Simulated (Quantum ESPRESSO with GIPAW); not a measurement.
# LiAlH4: how strain moves the 27Al line

GIPAW runs (PBEsol, plane-wave PAW from pslibrary 1.0.0 recipes, cutoffs 55 and 330 Ry, one 6×6×6 mesh for all shielding runs; Quantum ESPRESSO with GIPAW, a patched development version; no spin-orbit coupling, no macroscopic shape term) on LiAlH4, space group I4_1/a before straining. The cell below is strained in the basal plane, with the c axis held, and the atoms are relaxed in pw.x at each strain, zero included.

```
CELL_PARAMETERS angstrom
-2.28788 2.28788 5.10906
2.28788 -2.28788 5.10906
2.28788 2.28788 -5.10906
ATOMIC_POSITIONS crystal
Al 0.00000 0.00000 0.00000
Al 0.75000 0.25000 0.50000
Li 0.50000 0.50000 0.00000
Li 0.25000 0.75000 0.50000
H 0.49050 0.91038 0.07045
H 0.83994 0.42005 0.92955
H 0.66038 0.08994 0.91989
H 0.17005 0.74050 0.08011
H 0.25950 0.33962 0.42955
H 0.91006 0.82995 0.57045
H 0.08962 0.16006 0.58011
H 0.57995 0.50950 0.41989
```

The cell is a computed entry of the Materials Project; it need not be the form that is stable at ambient conditions.

The bonds are those of Al (atom 1; AlH4). One row is withheld.

```
strain (%)  mean bond (Å)  σ_iso Al (ppm)  σ_iso Li (ppm)  σ_iso H (ppm)  span Al (ppm)
      -1.5         1.6547          499.07          87.461         21.611           20.0
    -1.125         1.6555               ?               ?              ?              ?
     -0.75         1.6562          498.18          87.507         21.658           19.8
         0         1.6581          497.25          87.546         21.701           19.5
    +0.375         1.6578          496.75          87.576         21.731           19.5
     +0.75         1.6585          496.31          87.600         21.752           19.3
      +1.5         1.6608          495.73          87.673         21.771           18.1
```

**Task.** Fit σ_iso of Al against strain, judge whether a straight line is enough, and predict the withheld row at -1.125 %.

1. With n = 6: Σx = 0.375, Σy = 2983.29, Σx² = 5.7656, Σxy = 179.869.

2. Slope b = (nΣxy − ΣxΣy)/(nΣx² − (Σx)²) = -1.15 ppm per %, intercept a = (Σy − bΣx)/n = 497.29 ppm.

3. Residuals (run less line), in the order of the table: +0.06, +0.03, -0.04, -0.11, -0.12, +0.16 ppm. They show no clear bend at this precision, so the line is kept.

4. At -1.125 % (inside the fitted range) the line gives 498.58 ppm.

5. The run gives:

```
strain (%)  mean bond (Å)  σ_iso Al (ppm)  σ_iso Li (ppm)  σ_iso H (ppm)  span Al (ppm)
    -1.125         1.6555          498.64          87.484         21.634           19.9
```

Prediction less run: the line misses by -0.06 ppm. Stretching by 1 % deshields Al by about 1.1 ppm, or 5.7 ppm for 0.01 Å of mean bond length. The shift moves the opposite way, scaled by the slope of a reference line. Over the table σ of Li goes from 87.46 to 87.67 ppm. Over the table σ of H goes from 21.61 to 21.77 ppm. Zero strain is the database's lattice with relaxed atoms, not this functional's rest cell, and neither cutoff nor mesh was tested for the slopes. The omitted shape term, common to all sites, changes with strain too. This build of gipaw.x prints that it is not audited and that its numbers are no references by themselves. The relaxations ran on cheaper settings and stop at small residual forces, which adds noise that small residuals can't be told from. 27Al is quadrupolar, so a real line also moves with the field gradient, which is not computed here.

Measured cost of this study's runs, whether or not they are used above (PBEsol, LiAlH4, 12 atoms), all on 4 MPI ranks of Arm Neoverse V2, shared host:

| program | run | k-mesh | cutoff | runs | wall time |
| --- | --- | --- | --- | --- | --- |
| Quantum ESPRESSO's pw.x | SCF | 6×6×6 | 55 Ry | 8 | 23 to 31 s each |
| Quantum ESPRESSO's pw.x | relaxation of atoms | 5×5×5 | 50 Ry | 1 | 67 s |
| Quantum ESPRESSO's gipaw.x | NMR shieldings | 6×6×6 | 55 Ry | 7 | 5.9 to 6.4 min each |
| Quantum ESPRESSO's pw.x | relaxation of atoms | 6×6×6 | 50 Ry | 6 | 79 s to 2.9 min each |

Each time is that of one step. Some steps read the files of earlier runs, which need not all be listed here.

[Banner, clock, file and message-heading lines were taken out of the pw.x and gipaw.x logs.]

[Logs are printed without paths, hosts, clocks, repeated set-up lines and the standing remarks that a program may print on its own settings, such as how far it seeks lower states.]

[Hosts, paths, dates, database ids (printed as entryN), source tags and the programs' standing remarks are cut or masked in the printed files.]

[This study's Quantum ESPRESSO runs used a patched development version (8.0dev).]
